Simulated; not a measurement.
# Sb_Li (site 1) in Li5SbO5 (C2/m), charge +2, part 2 of 2

How does the lattice of Li5SbO5 (C2/m) respond to Sb_Li (site 1) at charge +2, and which states lie at the filling edge? The model is a cell of 88 host atoms with 1 Li taken out and 1 Sb put in.

Plane-wave PAW DFT, PBEsol; relaxation and single points of a defect supercell at fixed charge in a uniform background.

So far: Starting point; Relaxing the atoms, PBEsol.

## (2) Relaxing the atoms, PBEsol (continued)

Level of this step: plane-wave PAW DFT, PBEsol; relaxation of all atoms of a defect supercell at fixed charge in a uniform background.

Step by step:

```
step  energy less that of the first step (eV)  largest force component (eV/Å)
   1                                   0.0000                          8.5183
   2                                  -3.5754                          2.2830
   3                                  -4.6131                          1.5768
   4                                  -4.9662                          1.1118
   5                                  -5.0056                          0.7883
   6                                  -5.0253                          0.9026
   7                                  -5.1383                          0.1557
   8                                  -5.1408                          0.1224
   9                                  -5.1459                          0.0298
  10                                  -5.1513                          0.0253
  11                                  -5.1229                          0.1232
  12                                  -5.1522                          0.0825
  13                                  -5.1551                          0.0301
  14                                  -5.1529                          0.1398
  15                                  -5.1555                          0.0307
  16                                  -5.1559                          0.0214
  17                                  -5.1559                          0.0138
```

Relaxation steps 11, 14 were tried and not accepted.

The atoms that moved most (Å, from the sites as typed, ahead of the random displacement, the mean shift of all atoms taken out):

```
atom      dx      dy      dz  length
Sb81   0.164   0.001   0.542   0.566
 O73   0.203   0.034   0.393   0.444
Li38  -0.182   0.206   0.084   0.287
 O41   0.061  -0.022   0.242   0.250
Li60  -0.119  -0.134   0.143   0.230
  O9   0.174   0.117  -0.038   0.213
 O63   0.042   0.019  -0.203   0.208
Li78   0.005  -0.004   0.192   0.192
```

The largest force component ends at 0.0138 eV/Å, within the tolerance of 0.02 eV/Å. The energy fell by 5.16 eV, counted from the randomly displaced start.

Neighbours of Sb81 at the end:

```
atom  distance (Å)
 O73         2.113
 O87         2.118
 O66         2.150
 O44         2.167
 O85         2.227
Li57         2.768
Li35         2.782
Li60         2.792
Li78         2.833
```

## (3) Single point

The relaxed structure is kept and the sampling changed to a 2×2×2 shifted mesh. This run also reports how far each state near the gap is spread.

The sampling is now a 2×2×2 shifted mesh.

The input, qp2.point/input.yaml:

```yaml
crystal:
  checkpoint: "../qp2.relax.run"
  host: checkpoint
total_charge: 2
basis:
  ecutwfc: 420
  xc_grid: 2
hamiltonian:
  xc: pbesol
kpoints:
  mp_grid: { grid: [2, 2, 2], shift: [0.5, 0.5, 0.5] }
scf:
  occupations: { method: fermi_dirac, width: 0.01 }
  max_iter: 80
output:
  forces: true
  eigenvalues: true
  charged_corrections:
    epsilon: [3.28, 3.42, 3.24]
    static_epsilon: [[14.06, 0.0, 0.71], [0.0, 11.71, 0.0], [0.71, 0.0, 10.3]]
    defect_position: [0.655726, 0.655726, 0.569986]
  eigenstates: { localisation: true }
  populations: true
  band_densities: [{ bands: [v1, v1] }, { bands: [c1, c1] }]
  write_density: true
  write_potential: true
  volumetric_format: npy
  elf: true
checkpoint:
  read: "../qp2.relax.run"
  write: "../qp2.point.run"
  compress: false
  write_wavefunctions: false
  write_every: 100000
```

On the command line:

```sh
$ dft run input.yaml --threads 4 --pin off --max-ram 7536MiB --backend cpu --events-out ev --progress --plain --runs-dir out
```

Numbers of over 12 decimals in the logs are rounded to 6 here.

The log of the run:

```text
[...]
crystal.checkpoint: the structure is that of <dir>, a `relax` run, at its step 17: its result, under pbesol at a charge of 2 e; 88 atoms read, 0 with a starting moment; crystal.structure_sha256 for this input is
[...]
Crystal: 88 atoms, lattice volume = 855.080 Å³
Basis set: ecut = 420 eV, 16739 PW (Γ), exchange–correlation on 144×144×160 points (8 copies of the dense FFT grid, shifted against one another)
Bands: 333, of which v1, the nominal top of the filled ones, is band 245 counted from 1 (244 counted from 0)
Symmetry: 1 space group operations
[...]
k-points: 4 of 8 (time reversal used)
[...]
Stability of the state it starts from, as read at its close in the unpolarized treatment: not read negative (Ritz values of 1 − χ₀K, real part plus size of imaginary part, from 1.0 to 1.2, by its mixing steps under no symmetry)
[...]
iter 1 solved again at ethr=1.67e-6 eV; its pass at ethr=3.10e-3 eV (dr2=8.16e-3 eV) is discarded
[...]
SCF iter   7: F=-88101.368068 eV  HF=-88101.368068 eV  |F-HF|=4.18e-8  |Δ(HF+E_count)|=   8.04e-8  Δρ=2.91e-6  dr2=7.93e-8  ethr=2.04e-11  ⟨swp⟩=18.8  Hψ=10294  notcnv=0
SCF 1 converged in 7 iterations: F = -88101.368068 eV  dr2 = 7.93e-8
[...]
SCF converged after 7 iterations
Free energy (F): -88101.368068 eV
[...]
Internal energy: -88101.368068 eV  (E = F + TS)
E sigma→0 (E₀):  -88101.368068 eV
Fermi energy:    7.117466 eV
[...]
--- Forces (eV/Å), atoms counted from 1 ---
  atom   1  Li     0.00010724     0.00017679     0.00568457
  atom   2  Li    -0.00030960     0.00119113    -0.00092002
  [... 22 atoms left out ...]
  atom  25  Li    -0.01378910     0.00992452     0.01073085
  [... 18 atoms left out ...]
  atom  44  O     -0.04896595     0.04826841    -0.02501540
  [... 2 atoms left out ...]
  atom  47  Li    -0.01045045    -0.00688602     0.00745665
  [... 18 atoms left out ...]
  atom  66  O     -0.05610956    -0.05045784    -0.02802004
  atom  67  Li     0.00619767    -0.00175350     0.00155093
  [... 5 atoms left out ...]
  atom  73  O     -0.03741480    -0.00708516     0.03284179
  [... 7 atoms left out ...]
  atom  81  Sb     0.06581462     0.00013651     0.01838329
  [... 1 atom left out ...]
  atom  83  Sb     0.03506299    -0.00340273     0.01182051
  [... 1 atom left out ...]
  atom  85  O      0.01393800     0.00201278    -0.02163160
  [... 1 atom left out ...]
  atom  87  O     -0.02979541     0.01199035    -0.04722388
  [... 1 atom left out ...]
  max |Σ_I F_I| component: 6.19e-5 eV/Å
--- Charged-cell corrections in eV (Makov–Payne, q = +2.000 e, ε = [3.280, 3.420, 3.240] of the electrons, [[14.060, 0.000, 0.710], [0.000, 11.710, 0.000], [0.710, 0.000, 10.300]] with the ions) ---
[...]
F Makov-Payne    = n/a  (the rows are of the electrons' constant alone; dft place-levels tells what screens the charge)
[...]
--- Band table (eV) ---
[...]
[... further k-points left out ...]
--- Löwdin populations: 88 sites ---
  site symbol       q [e]
     0     Li      2.2535
     1     Li      2.2416
  [... 22 atoms left out ...]
    24     Li      2.2628
  [... 18 atoms left out ...]
    43      O      6.9655
  [... 2 atoms left out ...]
    46     Li      2.2627
  [... 18 atoms left out ...]
    65      O      6.9596
    66     Li      2.2638
  [... 5 atoms left out ...]
    72      O      6.9086
  [... 7 atoms left out ...]
    80     Sb     13.6429
  [... 1 atom left out ...]
    82     Sb     12.8620
  [... 1 atom left out ...]
    84      O      6.8770
  [... 1 atom left out ...]
    86      O      6.9122
  [... 1 atom left out ...]
  spilling = 0.009086 (of n_electrons = 490.000000)
--- Band densities, each state counted as filled ---
  window                                       electrons  max residual (eV)  cut levels
  bands: [v1, v1]                               2.000000             1.9e-9           0
  bands: [c1, c1]                               2.000000             2.9e-4           0
```

Elapsed: 2.3 min, on 4 threads of Arm Neoverse V1, shared host; peak memory 4.8 GiB; 8.4 min of CPU time.

Under PBEsol at a 2×2×2 shifted mesh the largest force component on this structure is 0.11 eV/Å, so it isn't at rest in these settings.

From eigenstates.tsv, first k-point; energies on the run's zero. The participation number counts the atoms that a state is spread over, of 88; bands count from 0.

```
spin  band  energy (eV)  occupation  participation  largest share on  share
both   239        5.264        2.00           30.0               O18   0.06
both   240        5.278        2.00           14.7               O74   0.13
both   241        5.376        2.00           14.1               O30   0.13
both   242        5.410        2.00           13.7                O8   0.13
both   243        5.436        2.00           11.0               O52   0.18
both   244        5.627        2.00           12.2              Sb81   0.20
both   245        8.753        0.00           39.9              Sb83   0.06
both   246        9.092        0.00           27.9              Sb83   0.07
both   247        9.330        0.00           40.4              Sb50   0.06
both   248        9.649        0.00           31.2              Sb72   0.07
both   249        9.904        0.00           13.8              Sb81   0.21
```

Under PBEsol at the first k-point of a 2×2×2 shifted mesh, the highest filled state is spread over 12 of 88 atoms, and the lowest empty one, 3.13 eV above it, is spread over 40 of 88 atoms.

Löwdin populations of the atoms near the centre, and their excess over far atoms of the same element, which can also hold differences between inequivalent host sites (the log counts sites from 0):

```
atom  distance from the centre (Å)  electrons  excess
Sb81                          0.56     13.643   0.778
 O73                          1.56      6.909  -0.138
 O85                          2.09      6.877  -0.169
 O66                          2.14      6.960  -0.087
 O44                          2.16      6.966  -0.081
 O87                          2.16      6.912  -0.134
Li25                          2.67      2.263   0.008
Li47                          2.71      2.263   0.008
```

Smooth density of the highest filled band in the bc plane at fractional x = 0.656, through the centre, with atoms of Li and Sb and O within 0.45 Å of it.

Ten steps, logarithmic in the rise over the least value, from '0' (-0.01 Å⁻³) to '9' (0.15 Å⁻³), each cell a mean:
```
33333333333333333333333333333
44333333333333333333333333334
44333333333333333333333333334
33333333333333333333333333333
33333333333333333333444444333
33333333333333333334677665433
33333333333344445447899875433
44333333333455578568899975434
43333333333445577465079864334
33333333333343444450377543333
33333333333333333345554444333
33333333333333333333345643333
33333333333333333333334444333
43333333333333333333334554333
33333333333333333333344443333
33333333333333333333333333333
33333333333333333333333333333
33333333333333333333333333333
34333333333333333333333333333
55433333333333333333333333334
54333333333333333333333333334
33333333333333333333333333333
33333333333333333333333333333
33333333333333333333333333333
```
Columns run along b (10.5 Å), rows up along c (11.6 Å). Atoms in or near the plane, at fractional coordinates: Li at (0.14, 0.32), Li at (0.15, 0.07), Li at (0.14, 0.83), Li at (0.15, 0.57), Li at (0.65, 0.33), Li at (0.66, 0.07), Li at (0.65, 0.85), Sb at (0.67, 0.62), O at (0.56, 0.67).

Smooth density of the lowest empty band in the bc plane at fractional x = 0.656, through the centre, with atoms of Li and Sb and O within 0.45 Å of it.

Values in units of 1e-2 Å⁻³, 13 rows by 16 columns, each cell a mean:
```
0.0 0.0 0.0 0.0 0.0 0.0 0.1 0.0 0.0 0.0 0.0 0.0 0.0 0.1 0.1 0.0
0.1 0.1 0.1 0.0 0.0 0.0 0.0 0.0 0.1 0.1 0.1 0.0 0.0 0.1 0.0 0.0
0.1 0.1 0.1 0.1 0.1 0.1 0.1 0.2 0.3 0.3 0.1 0.1 0.3 0.4 0.3 0.1
0.5 0.6 0.2 0.2 0.2 0.2 0.2 0.3 1.0 0.7 0.2 0.3 1.0 0.9 0.4 0.1
0.3 0.1 0.1 0.1 0.1 0.2 0.1 0.5 1.3 0.3 0.4 0.6 0.6 0.5 0.1 0.1
0.1 0.0 0.1 0.0 0.1 0.3 0.8 0.5 0.1 0.9 1.4 0.6 0.1 0.1 0.5 0.3
0.1 0.0 0.0 0.0 0.3 0.4 1.1 0.6 1.1 0.5 1.2 0.5 0.3 0.3 1.1 0.5
0.3 0.3 0.1 0.0 0.1 0.2 0.6 0.2 0.4 0.7 0.4 0.1 0.1 0.1 0.2 0.1
0.2 0.2 0.1 0.1 0.1 0.3 0.4 0.4 0.4 0.3 0.2 0.0 0.0 0.0 0.0 0.1
0.1 0.0 0.1 0.1 0.2 0.3 0.3 0.2 0.2 0.1 0.0 0.0 0.0 0.0 0.0 0.1
0.0 0.0 0.1 0.1 0.1 0.1 0.1 0.0 0.1 0.0 0.0 0.0 0.0 0.0 0.0 0.0
0.0 0.0 0.0 0.0 0.0 0.0 0.0 0.0 0.0 0.0 0.0 0.0 0.0 0.0 0.0 0.0
0.0 0.0 0.0 0.0 0.0 0.0 0.1 0.1 0.0 0.0 0.0 0.0 0.0 0.0 0.1 0.1
```
Columns run along b (10.5 Å), rows up along c (11.6 Å). Atoms in or near the plane, at fractional coordinates: Li at (0.14, 0.32), Li at (0.15, 0.07), Li at (0.14, 0.83), Li at (0.15, 0.57), Li at (0.65, 0.33), Li at (0.66, 0.07), Li at (0.65, 0.85), Sb at (0.67, 0.62), O at (0.56, 0.67).

ELF in the bc plane at fractional x = 0.656, through the centre, with atoms of Li and Sb and O within 0.45 Å of it. It is the smooth field of the valence electrons, not physical close to the nuclei.

Values in units of 1e-1, 13 rows by 16 columns, each cell a mean:
```
7.6 6.2 1.1 2.2 5.6 4.8 1.9 4.9 7.8 6.3 1.0 2.8 6.5 5.3 2.0 4.5
7.0 3.3 4.2 0.8 0.9 0.7 2.5 7.2 6.9 3.2 6.0 1.6 1.3 0.9 2.1 7.0
1.1 2.8 5.8 0.6 0.4 0.2 0.9 1.8 1.3 1.7 4.0 1.2 1.6 0.9 0.8 1.9
6.3 5.0 1.8 0.2 0.2 0.2 1.1 5.3 7.4 5.2 2.4 5.1 6.9 4.7 0.9 4.0
8.2 6.4 2.1 0.6 0.5 0.5 2.2 7.3 7.7 4.6 1.6 1.0 3.9 2.5 1.7 7.0
3.2 1.9 8.4 3.0 1.3 2.3 1.7 2.4 2.4 2.3 1.5 1.6 3.0 2.9 1.6 3.0
4.6 3.6 1.2 2.0 6.3 6.6 2.8 2.5 6.5 6.9 2.7 3.3 7.2 6.6 2.3 2.4
8.3 6.2 1.1 2.1 5.2 4.0 1.3 4.8 8.1 6.1 1.3 2.4 4.7 2.6 1.9 6.7
4.5 2.9 8.1 1.7 0.6 0.5 0.4 1.8 2.2 2.8 8.3 1.6 0.4 0.4 2.4 5.6
3.0 2.5 2.4 0.2 0.2 0.1 0.4 2.4 3.7 2.5 1.9 0.2 0.2 0.1 0.3 1.5
8.2 7.5 3.1 0.3 0.3 0.3 1.7 6.7 8.3 7.2 2.5 0.2 0.4 0.3 1.5 6.5
6.2 3.6 4.9 2.5 0.7 1.3 1.3 4.0 5.4 2.8 5.4 2.8 0.6 1.0 1.3 4.6
1.8 1.5 5.0 2.0 4.9 6.0 2.7 1.4 2.0 1.6 4.5 2.0 4.7 5.6 2.5 1.5
```
Columns run along b (10.5 Å), rows up along c (11.6 Å). Atoms in or near the plane, at fractional coordinates: Li at (0.14, 0.32), Li at (0.15, 0.07), Li at (0.14, 0.83), Li at (0.15, 0.57), Li at (0.65, 0.33), Li at (0.66, 0.07), Li at (0.65, 0.85), Sb at (0.67, 0.62), O at (0.56, 0.67).

## (4) Results

| Item | Value |
| --- | --- |
| charge | +2 |
| total moment | none, the run has no spin polarisation |
| energy gained in the first finished relaxation of this state as set up | 5.16 eV, from the randomly displaced start |
| largest displacement from the ideal sites | 0.57 Å |
| neighbours of Sb81 | O 2.11, O 2.12, O 2.15, O 2.17, O 2.23, Li 2.77, Li 2.78, Li 2.79 Å |
| move of Sb81 off its site | 0.57 Å |
| highest filled state at the first k-point | spread over 12 of 88 atoms |
| lowest empty state at the first k-point | 3.13 eV above it, spread over 40 of 88 atoms |

What this shows: At charge +2 the cell relaxes by 5.16 eV from its start (a figure that depends in part on that start) in its first finished relaxation; after the last one (PBEsol) atoms stand up to 0.57 Å from the ideal sites; at the first k-point the highest filled state is spread over 12 of 88 atoms and the lowest empty one lies 3.13 eV above it. The energy fell by 5.156 eV from the randomly displaced start; against the sites as typed, Sb81 ends farthest off, by 0.57 Å, once the mean shift is taken out. Limits: the images are only 8.1 Å apart; PBEsol makes the gap too small and tends to spread out bound carriers; spin–orbit coupling, which can matter with heavy atoms, is left out; force components of up to 0.11 eV/Å remain in a run at the final settings.

[Logs are printed without paths, hosts, clocks, repeated set-up lines and the standing remarks that a program may print on its own settings, such as how far it seeks lower states.]

[Hosts, paths, dates, database ids (printed as entryN), source tags and the programs' standing remarks are cut or masked in the printed files.]

[A defect's name tells the site on which it was built; relaxed atoms can leave that site.]

[For some hosts the program warned that the k-mesh of the response run may be too coarse for force constants and the static dielectric constant; such warnings are not shown here.]
